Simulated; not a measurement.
# SiO2 (P3_221): the gap under strain at three levels, part 2 of 3

Does the cheap functional get the change of gap under strain right for SiO2 (P3_221)?

A semilocal functional, HSE06 and G0W0, plane waves, PAW. Known limits of the many-body steps: not at the basis limit; coarse k mesh.

So far. Step 4 (Unstrained: HSE06): The gap stands +1.85 eV against PBE. Step 5 (Hydrostatic +1.0 %: PBE): The gap is indirect, with the least direct gap 0.28 eV higher.

## Step 6: Hydrostatic +1.0 %: G0W0

This step: G0W0 on PBE, plane waves, PAW; PAW set soft_1.

input.yaml reads:

```yaml
crystal:
  lattice:
    - [4.9655236, 0.0, 0.0]
    - [-2.4827618, 4.3002695807, 0.0]
    - [0.0, 0.0, 5.462484]
  atoms:
    - { symbol: Si, position: [0.4710425155, 0.0, 0.6666666667] }
    - { symbol: Si, position: [0.0, 0.4710425155, 0.3333333333] }
    - { symbol: Si, position: [0.5289574845, 0.5289574845, 0.0] }
    - { symbol: O, position: [0.4121250295, 0.2656777498, 0.7862798796] }
    - { symbol: O, position: [0.7343222502, 0.1464472797, 0.4529465463] }
    - { symbol: O, position: [0.8535527203, 0.5878749705, 0.119613213] }
    - { symbol: O, position: [0.2656777498, 0.4121250295, 0.2137201204] }
    - { symbol: O, position: [0.1464472797, 0.7343222502, 0.5470534537] }
    - { symbol: O, position: [0.5878749705, 0.8535527203, 0.880386787] }
kpoints:
  mp_grid: { grid: [6, 6, 2] }
hamiltonian:
  xc: pbe
  pseudopotentials: { kind: paw, paw: { folder: soft_1 } }
scf:
  occupations: { method: fixed }
gw:
  n_empty_bands: 425
  ecut_chi: 140
  qp_bands: [v3, c3]
  qp_kpoints: band_edges
  screening: { model: contour_deformation }
```

Started as:

```
dft run input.yaml --threads 3 --pin off --max-ram 92160MiB --backend cuda --events-out ev --progress --plain --runs-dir out --devices 1 --max-vram 13GiB
```

Numbers of over 12 decimals in the logs are rounded to 6 here.

Output:

```text
GPUs: using 1 of 1 available (devices: 1).
[...]
GPU FFT provider: cuFFT
GPU libraries: cuBLAS 13.8.2, cuFFT 12.4.0, cuSOLVER 12.3.4
Crystal: 9 atoms, lattice volume = 116.641 Å³
Basis set: ecut = 420 eV, 2293 PW (Γ)
Bands: 33, of which v1, the nominal top of the filled ones, is band 24 counted from 1 (23 counted from 0)
Symmetry: 6 space group operations
[...]
k-points: 14 of 72 (time reversal used)
[...]
1    23      2.0294   -26.6967     4.2074   -20.7177  0.8034     0.2313     0.2579  root
[...]
13    24      1.6834   -26.1151     4.1996   -20.0803  0.8029    -0.1815    -0.1517  root
    13    25     10.8088   -10.9302    -4.2958   -17.1979  0.8418    12.8065    12.7807  root
    13    26     11.8351    -7.5996    -3.8761   -12.9639  0.8517    13.3377    13.3233  root
    13    27     11.8351    -7.5996    -3.8761   -12.9639  0.8517    13.3377    13.3233  root
[key lines of the parts left out:]
SCF converged after 8 iterations
Free energy (F): -5322.253312 eV
Fermi energy:    2.239425 eV
```

Run time: 63 s. Hardware: 1 × NVIDIA H100 80GB HBM3 (shared by 6 runs) with 3 threads of AMD EPYC 7R13 (Zen 3), shared host; peak memory 1.7 GiB.

Numbers from this step:

```
bands summed                                 : 449
RPA ε∞ on this mesh (eigenvalues)            : 2.346, 2.346, 2.378
plane waves in the screening matrix          : 443
G0W0 gap on the mesh                         : 8.692 eV
k of the valence top                         : 0.3333, 0.3333, 0
k of the conduction bottom                   : 0, 0, 0
starting gap on the mesh                     : 5.767 eV
least direct G0W0 gap on the computed points : 9.055 eV
```

The gap on the mesh goes from 5.77 eV to 8.69 eV, a correction of +2.93 eV. Between the two edge states, bare exchange in place of the xc potential would open the gap by 10.53 eV, and correlation takes back 7.60 eV.

## Step 7: Hydrostatic +1.0 %: HSE06

This step: DFT, HSE06, plane waves, PAW; PAW set soft_1.

input.yaml: that of step 6 with these lines changed.

```diff
@@ -17,4 +17,14 @@
   mp_grid: { grid: [6, 6, 2] }
+  band_path:
+    path:
+      - [0.0, 0.0, 0.0]
+      - [0.5, 0.0, 0.0]
+      - [0.33333333, 0.33333333, 0.0]
+      - [0.0, 0.0, 0.5]
+      - [0.5, 0.0, 0.5]
+      - [0.33333333, 0.33333333, 0.5]
+      - [0.0, 0.0, 0.05]
+    npoints: 1
 hamiltonian:
-  xc: pbe
+  xc: hse06
   pseudopotentials: { kind: paw, paw: { folder: soft_1 } }
@@ -22,7 +32,8 @@
   occupations: { method: fixed }
-gw:
-  n_empty_bands: 425
-  ecut_chi: 140
-  qp_bands: [v3, c3]
-  qp_kpoints: band_edges
-  screening: { model: contour_deformation }
+  n_extra_bands: 7
+output:
+  eigenvalues: true
+  write_density: true
+  write_potential: true
+  elf: true
+  volumetric_format: npy
```

Output:

```text
[...]
GPUs: using 1 of 1 available (devices: 1).
[...]
GPU FFT provider: cuFFT
GPU libraries: cuBLAS 13.8.2, cuFFT 12.4.0, cuSOLVER 12.3.4
Crystal: 9 atoms, lattice volume = 116.641 Å³
Basis set: ecut = 420 eV, 2293 PW (Γ)
Bands: 31, of which v1, the nominal top of the filled ones, is band 24 counted from 1 (23 counted from 0)
Symmetry: 6 space group operations
[...]
k-points: 14 of 72 (time reversal used)
[...]
Fermi energy:    0.904792 eV
[...]
--- Band table (eV; the first three rows and the last of 14) ---
  k-point 0: bands = [... 20 lower, -0.1412, 0.2026, 0.5878, 0.5878, 8.5076, 12.0031, 12.0031, 12.4692, ... 3 higher]
  k-point 1: bands = [... 20 lower, -0.3191, 0.6781, 0.6781, 0.8012, 10.5164, 10.5164, 11.7075, 12.5209, ... 3 higher]
  k-point 2: bands = [... 20 lower, -0.1342, 0.1081, 0.6390, 0.6763, 8.9390, 11.9622, 12.0422, 12.5097, ... 3 higher]
  k-point 13: bands = [... 20 lower, -0.0436, 0.1274, 0.3158, 0.3158, 11.6351, 12.4516, 12.4516, 12.7975, ... 3 higher]
[key lines of the parts left out:]
Free energy (F): -5323.240096 eV
```

The job ended after 43 s (1 × NVIDIA H100 80GB HBM3 (shared by 6 runs) with 3 threads; peak memory 1.4 GiB; 40 s of CPU time).

Numbers from this step:

```
gap                  : 7.603 eV
valence top at       : K
conduction bottom at : Γ
least direct gap     : 7.897 eV
```

The gap stands +1.84 eV against PBE.

## Step 8: Hydrostatic -2.0 %: PBE

This step: DFT, PBE, plane waves, PAW; PAW set soft_1.

The cell differs from the one that the last finished run ended in (a 4.966 → 4.818 Å, b 4.966 → 4.818 Å, c 5.462 → 5.300 Å).

input.yaml reads:

```yaml
crystal:
  lattice:
    - [4.8180328, 0.0, 0.0]
    - [-2.4090164, 4.172538801, 0.0]
    - [0.0, 0.0, 5.300232]
  atoms:
    - { symbol: Si, position: [0.4571716526, 0.0, 0.6666666667] }
    - { symbol: Si, position: [0.0, 0.4571716526, 0.3333333333] }
    - { symbol: Si, position: [0.5428283474, 0.5428283474, 0.0] }
    - { symbol: O, position: [0.4048989326, 0.2875055938, 0.7684871814] }
    - { symbol: O, position: [0.7124944062, 0.1173933388, 0.4351538481] }
    - { symbol: O, position: [0.8826066612, 0.5951010674, 0.1018205148] }
    - { symbol: O, position: [0.2875055938, 0.4048989326, 0.2315128186] }
    - { symbol: O, position: [0.1173933388, 0.7124944062, 0.5648461519] }
    - { symbol: O, position: [0.5951010674, 0.8826066612, 0.8981794852] }
kpoints:
  mp_grid: { grid: [6, 6, 4] }
  band_path:
    path:
      - [0.0, 0.0, 0.0]
      - [0.5, 0.0, 0.0]
      - [0.33333333, 0.33333333, 0.0]
      - [0.0, 0.0, 0.5]
      - [0.5, 0.0, 0.5]
      - [0.33333333, 0.33333333, 0.5]
      - [0.0, 0.0, 0.05]
    npoints: 1
hamiltonian:
  xc: pbe
  pseudopotentials: { kind: paw, paw: { folder: soft_1 } }
scf:
  occupations: { method: fermi_dirac, width: 0.02 }
  n_extra_bands: 7
output:
  eigenvalues: true
  write_density: true
  write_potential: true
  elf: true
  volumetric_format: npy
```

Output:

```text
[...]
GPUs: using 1 of 1 available (devices: 1).
[...]
GPU FFT provider: cuFFT
GPU libraries: cuBLAS 13.8.2, cuFFT 12.4.0, cuSOLVER 12.3.4
Crystal: 9 atoms, lattice volume = 106.553 Å³
Basis set: ecut = 420 eV, 2033 PW (Γ)
Bands: 31, of which v1, the nominal top of the filled ones, is band 24 counted from 1 (23 counted from 0)
Symmetry: 6 space group operations
[...]
--- Band table (eV; the first three rows and the last of 24) ---
  k-point 0: bands = [... 20 lower, 2.0479, 2.0479, 2.9067, 2.9067, 9.1486, 12.4262, 12.4262, 13.3725, ... 3 higher]
  k-point 1: bands = [... 20 lower, 1.9788, 2.2144, 2.9668, 2.9915, 9.7856, 12.2258, 12.5504, 12.5881, ... 3 higher]
  k-point 2: bands = [... 20 lower, 1.8829, 2.6861, 2.6861, 3.0554, 11.1854, 11.1854, 12.4247, 12.8038, ... 3 higher]
  k-point 23: bands = [... 20 lower, 2.1777, 2.4144, 2.6097, 2.6097, 12.1319, 12.7627, 12.7627, 13.2586, ... 3 higher]
[key lines of the parts left out:]
SCF converged after 8 iterations
Free energy (F): -5322.060869 eV
Fermi energy:    6.155742 eV
```

The job ended after 12 s (1 × NVIDIA H100 80GB HBM3 (shared by 6 runs) with 3 threads; peak memory 0.89 GiB; 8.9 s of CPU time).

This step gave:

| Property | Result |
| --- | --- |
| gap | 6.022 eV |
| valence top at | K |
| conduction bottom at | Γ |
| least direct gap | 6.242 eV |

The gap is indirect, with the least direct gap 0.22 eV higher.

## Step 9: Hydrostatic -2.0 %: G0W0

This step: G0W0 on PBE, plane waves, PAW; PAW set soft_1.

input.yaml, the sections that differ from step 8:

```yaml
kpoints:
  mp_grid: { grid: [6, 6, 2] }
scf:
  occupations: { method: fixed }
gw:
  n_empty_bands: 425
  ecut_chi: 140
  qp_bands: [v3, c3]
  qp_kpoints: band_edges
  screening: { model: contour_deformation }
# crystal, hamiltonian: as in step 8
# output: removed
```

Output:

```text
GPUs: using 1 of 1 available (devices: 1).
[...]
GPU FFT provider: cuFFT
GPU libraries: cuBLAS 13.8.2, cuFFT 12.4.0, cuSOLVER 12.3.4
Crystal: 9 atoms, lattice volume = 106.553 Å³
Basis set: ecut = 420 eV, 2033 PW (Γ)
Bands: 33, of which v1, the nominal top of the filled ones, is band 24 counted from 1 (23 counted from 0)
Symmetry: 6 space group operations
[...]
k-points: 14 of 72 (time reversal used)
[...]
1    23      2.6860   -26.6707     4.2782   -20.6163  0.8037     0.8836     0.9098  root
[...]
13    24      2.6096   -26.2174     4.2222   -20.1960  0.8041     0.7832     0.8104  root
    13    25     12.1319   -10.8404    -4.3928   -17.1475  0.8413    14.0698    14.0462  root
    13    26     12.7627    -8.0510    -4.1208   -13.7132  0.8504    14.3188    14.3041  root
    13    27     12.7627    -8.0510    -4.1208   -13.7132  0.8504    14.3188    14.3041  root
[key lines of the parts left out:]
SCF converged after 8 iterations
Free energy (F): -5322.061187 eV
Fermi energy:    3.126849 eV
```

Wall time 68 s (1 × NVIDIA H100 80GB HBM3 (shared by 6 runs) with 3 threads); peak memory 1.6 GiB.

Numbers from this step:

| Item | Value |
| --- | --- |
| bands summed | 449 |
| RPA ε∞ on this mesh (eigenvalues) | 2.458, 2.458, 2.493 |
| plane waves in the screening matrix | 395 |
| G0W0 gap on the mesh | 8.939 eV |
| k of the valence top | 0.3333, 0.3333, 0 |
| k of the conduction bottom | 0, 0, 0 |
| starting gap on the mesh | 6.022 eV |
| least direct G0W0 gap on the computed points | 9.203 eV |

The gap on the mesh goes from 6.02 eV to 8.94 eV, a correction of +2.92 eV. Between the two edge states, bare exchange in place of the xc potential would open the gap by 10.71 eV, and correlation takes back 7.80 eV.

## Step 10: Hydrostatic -2.0 %: HSE06

This step: DFT, HSE06, plane waves, PAW; PAW set soft_1.

input.yaml: that of step 9 with these lines changed.

```diff
@@ -17,4 +17,14 @@
   mp_grid: { grid: [6, 6, 2] }
+  band_path:
+    path:
+      - [0.0, 0.0, 0.0]
+      - [0.5, 0.0, 0.0]
+      - [0.33333333, 0.33333333, 0.0]
+      - [0.0, 0.0, 0.5]
+      - [0.5, 0.0, 0.5]
+      - [0.33333333, 0.33333333, 0.5]
+      - [0.0, 0.0, 0.05]
+    npoints: 1
 hamiltonian:
-  xc: pbe
+  xc: hse06
   pseudopotentials: { kind: paw, paw: { folder: soft_1 } }
@@ -22,7 +32,4 @@
   occupations: { method: fixed }
-gw:
-  n_empty_bands: 425
-  ecut_chi: 140
-  qp_bands: [v3, c3]
-  qp_kpoints: band_edges
-  screening: { model: contour_deformation }
+  n_extra_bands: 7
+output:
+  eigenvalues: true
```

Output:

```text
[...]
exact exchange: scf.exx.singularity resolves to wigner_seitz, which cuts the screened interaction at the faces of the exchange supercell's Wigner-Seitz cell, so that each pair interacts once, at the shortest of its separations (the periodic images that this leaves out come, for a point-like exchange hole, to about 0.001 eV on a filled level). The cut falls within the interaction's reach, and what an exchange supercel [...]
GPUs: using 1 of 1 available (devices: 1).
[...]
Fermi energy:    1.783705 eV
[...]
--- Band table (eV; the first three rows and the last of 14) ---
  k-point 0: bands = [... 20 lower, 0.6516, 0.6516, 1.5508, 1.5508, 9.6788, 13.0511, 13.0511, 14.0808, ... 3 higher]
  k-point 1: bands = [... 20 lower, 0.4839, 1.3088, 1.3088, 1.6981, 11.8029, 11.8029, 12.9564, 13.4950, ... 3 higher]
  k-point 2: bands = [... 20 lower, 0.6757, 0.7455, 1.5571, 1.6049, 10.1539, 13.1640, 13.1935, 13.8320, ... 3 higher]
  k-point 13: bands = [... 20 lower, 0.7831, 1.0347, 1.2376, 1.2376, 12.9623, 13.4397, 13.4397, 13.9352, ... 3 higher]
[key lines of the parts left out:]
Free energy (F): -5323.112859 eV
```

Run time: 38 s. Hardware: 1 × NVIDIA H100 80GB HBM3 (shared by 6 runs) with 3 threads; peak memory 1.4 GiB; 45 s of CPU time.

Numbers from this step:

| Property | Result |
| --- | --- |
| gap | 7.895 eV |
| valence top at | K |
| conduction bottom at | Γ |
| least direct gap | 8.128 eV |

The gap stands +1.87 eV against PBE.

## Step 11: Uniaxial along z -3.0 %: PBE

This step: DFT, PBE, plane waves, PAW; PAW set soft_1.

The cell differs from the one that the last finished run ended in (a 4.818 → 4.916 Å, b 4.818 → 4.916 Å, c 5.300 → 5.246 Å).

input.yaml reads:

```yaml
crystal:
  lattice:
    - [4.91636, 0.0, 0.0]
    - [-2.45818, 4.2576926541, 0.0]
    - [0.0, 0.0, 5.246148]
  atoms:
    - { symbol: Si, position: [0.461255474, 0.0, 0.6666666667] }
    - { symbol: Si, position: [0.0, 0.461255474, 0.3333333333] }
    - { symbol: Si, position: [0.538744526, 0.538744526, 0.0] }
    - { symbol: O, position: [0.4081097269, 0.2798595855, 0.7721837826] }
    - { symbol: O, position: [0.7201404145, 0.1282501414, 0.4388504492] }
    - { symbol: O, position: [0.8717498586, 0.5918902731, 0.1055171159] }
    - { symbol: O, position: [0.2798595855, 0.4081097269, 0.2278162174] }
    - { symbol: O, position: [0.1282501414, 0.7201404145, 0.5611495508] }
    - { symbol: O, position: [0.5918902731, 0.8717498586, 0.8944828841] }
kpoints:
  mp_grid: { grid: [6, 6, 4] }
  band_path:
    path:
      - [0.0, 0.0, 0.0]
      - [0.5, 0.0, 0.0]
      - [0.33333333, 0.33333333, 0.0]
      - [0.0, 0.0, 0.5]
      - [0.5, 0.0, 0.5]
      - [0.33333333, 0.33333333, 0.5]
      - [0.0, 0.0, 0.05]
    npoints: 1
hamiltonian:
  xc: pbe
  pseudopotentials: { kind: paw, paw: { folder: soft_1 } }
scf:
  occupations: { method: fermi_dirac, width: 0.02 }
  n_extra_bands: 7
output:
  eigenvalues: true
```

Output:

```text
[...]
GPUs: using 1 of 1 available (devices: 1).
[...]
GPU FFT provider: cuFFT
GPU libraries: cuBLAS 13.8.2, cuFFT 12.4.0, cuSOLVER 12.3.4
Crystal: 9 atoms, lattice volume = 109.814 Å³
Basis set: ecut = 420 eV, 2123 PW (Γ)
Bands: 31, of which v1, the nominal top of the filled ones, is band 24 counted from 1 (23 counted from 0)
Symmetry: 6 space group operations
[...]
--- Band table (eV; the first three rows and the last of 24) ---
  k-point 0: bands = [... 20 lower, 1.7830, 1.7830, 2.5750, 2.5750, 8.7527, 12.1160, 12.1160, 12.8232, ... 3 higher]
  k-point 1: bands = [... 20 lower, 1.6386, 1.9780, 2.6658, 2.7178, 9.3843, 11.9955, 12.0776, 12.2306, ... 3 higher]
  k-point 2: bands = [... 20 lower, 1.5481, 2.4514, 2.4514, 2.7793, 10.7679, 10.7679, 12.0844, 12.5958, ... 3 higher]
  k-point 23: bands = [... 20 lower, 1.9021, 2.1087, 2.2870, 2.2870, 11.6896, 12.3610, 12.3610, 12.8989, ... 3 higher]
[key lines of the parts left out:]
SCF converged after 8 iterations
Free energy (F): -5322.128272 eV
Fermi energy:    5.816207 eV
```

It took 10 s on 1 × NVIDIA H100 80GB HBM3 (shared by 6 runs) with 3 threads; peak memory 0.89 GiB.

This step gave:

```yaml
gap: 5.905 eV
valence_top_at: K
conduction_bottom_at: Γ
least_direct_gap: 6.171 eV
```

The gap is indirect, with the least direct gap 0.27 eV higher.

## Step 12: Uniaxial along z -3.0 %: G0W0

This step: G0W0 on PBE, plane waves, PAW; PAW set soft_1.

input.yaml, the sections that differ from step 11:

```yaml
kpoints:
  mp_grid: { grid: [6, 6, 2] }
scf:
  occupations: { method: fixed }
gw:
  n_empty_bands: 425
  ecut_chi: 140
  qp_bands: [v3, c3]
  qp_kpoints: band_edges
  screening: { model: contour_deformation }
# crystal, hamiltonian: as in step 11
# output: removed
```

Output:

```text
GPUs: using 1 of 1 available (devices: 1).
[...]
GPU FFT provider: cuFFT
GPU libraries: cuBLAS 13.8.2, cuFFT 12.4.0, cuSOLVER 12.3.4
Crystal: 9 atoms, lattice volume = 109.814 Å³
Basis set: ecut = 420 eV, 2123 PW (Γ)
Bands: 33, of which v1, the nominal top of the filled ones, is band 24 counted from 1 (23 counted from 0)
Symmetry: 6 space group operations
[...]
k-points: 14 of 72 (time reversal used)
[...]
1    23      2.4514   -26.6643     4.2466   -20.6424  0.8036     0.6497     0.6761  root
[...]
13    24      2.2870   -26.1805     4.2139   -20.1515  0.8039     0.4439     0.4720  root
    13    25     11.6896   -10.8649    -4.3573   -17.1576  0.8416    13.6494    13.6251  root
    13    26     12.3611    -7.7062    -4.0068   -13.2089  0.8520    13.8709    13.8570  root
    13    27     12.3611    -7.7062    -4.0068   -13.2089  0.8520    13.8709    13.8570  root
[key lines of the parts left out:]
SCF converged after 8 iterations
Free energy (F): -5322.128628 eV
Fermi energy:    2.847610 eV
```

Wall time 48 s (1 × NVIDIA H100 80GB HBM3 (shared by 6 runs) with 3 threads); peak memory 1.7 GiB; 72 s of CPU time.

This step gave:

```yaml
bands_summed: 449
rpa_eps_infinity_on_this_mesh_eigenvalues: 2.426, 2.426, 2.434
plane_waves_in_the_screening_matrix: 407
g0w0_gap_on_the_mesh: 8.822 eV
k_of_the_valence_top: 0.3333, 0.3333, 0
k_of_the_conduction_bottom: 0, 0, 0
starting_gap_on_the_mesh: 5.905 eV
least_direct_g0w0_gap_on_the_computed_points: 9.145 eV
```

The gap on the mesh goes from 5.91 eV to 8.82 eV, a correction of +2.92 eV. Between the two edge states, bare exchange in place of the xc potential would open the gap by 10.64 eV, and correlation takes back 7.73 eV.

## Step 13: Uniaxial along z -3.0 %: HSE06

This step: DFT, HSE06, plane waves, PAW; PAW set soft_1.

input.yaml: that of step 12 with these lines changed.

```diff
@@ -17,4 +17,14 @@
   mp_grid: { grid: [6, 6, 2] }
+  band_path:
+    path:
+      - [0.0, 0.0, 0.0]
+      - [0.5, 0.0, 0.0]
+      - [0.33333333, 0.33333333, 0.0]
+      - [0.0, 0.0, 0.5]
+      - [0.5, 0.0, 0.5]
+      - [0.33333333, 0.33333333, 0.5]
+      - [0.0, 0.0, 0.05]
+    npoints: 1
 hamiltonian:
-  xc: pbe
+  xc: hse06
   pseudopotentials: { kind: paw, paw: { folder: soft_1 } }
@@ -22,7 +32,4 @@
   occupations: { method: fixed }
-gw:
-  n_empty_bands: 425
-  ecut_chi: 140
-  qp_bands: [v3, c3]
-  qp_kpoints: band_edges
-  screening: { model: contour_deformation }
+  n_extra_bands: 7
+output:
+  eigenvalues: true
```

Output:

```text
[...]
GPUs: using 1 of 1 available (devices: 1).
[...]
GPU FFT provider: cuFFT
GPU libraries: cuBLAS 13.8.2, cuFFT 12.4.0, cuSOLVER 12.3.4
Crystal: 9 atoms, lattice volume = 109.814 Å³
Basis set: ecut = 420 eV, 2123 PW (Γ)
Bands: 31, of which v1, the nominal top of the filled ones, is band 24 counted from 1 (23 counted from 0)
Symmetry: 6 space group operations
[...]
k-points: 14 of 72 (time reversal used)
[...]
Fermi energy:    1.507668 eV
[...]
--- Band table (eV; the first three rows and the last of 14) ---
  k-point 0: bands = [... 20 lower, 0.3829, 0.3829, 1.2223, 1.2223, 9.2724, 12.7296, 12.7296, 13.5272, ... 3 higher]
  k-point 1: bands = [... 20 lower, 0.1479, 1.0847, 1.0847, 1.4250, 11.3724, 11.3724, 12.6122, 13.2920, ... 3 higher]
  k-point 2: bands = [... 20 lower, 0.3976, 0.4737, 1.2521, 1.2912, 9.7285, 12.7682, 12.8109, 13.3897, ... 3 higher]
  k-point 13: bands = [... 20 lower, 0.5126, 0.7310, 0.9160, 0.9160, 12.5187, 13.0073, 13.0073, 13.5878, ... 3 higher]
[key lines of the parts left out:]
Free energy (F): -5323.160028 eV
```

Run time: 25 s. Hardware: 1 × NVIDIA H100 80GB HBM3 (shared by 6 runs) with 3 threads; peak memory 1.4 GiB.

This step gave:

```yaml
gap: 7.765 eV
valence_top_at: K
conduction_bottom_at: Γ
least_direct_gap: 8.040 eV
```

The gap stands +1.86 eV against PBE.

(Continued in part 3 of 3.)

[Paths, hosts, dates, memory and timing lines, banners, echoed tables and standing remarks are left out of the program output.]

[Logs are printed without paths, hosts, clocks, repeated set-up lines and the standing remarks that a program may print on its own settings, such as how far it seeks lower states.]

[Runs of the session that timed out or met a known fault of the program may be left out.]

[Cells called generated may have been cut or substituted from an entry of the Crystallography Open Database or the Materials Project.]

[Hosts, paths, dates, database ids (printed as entryN), source tags and the programs' standing remarks are cut or masked in the printed files.]
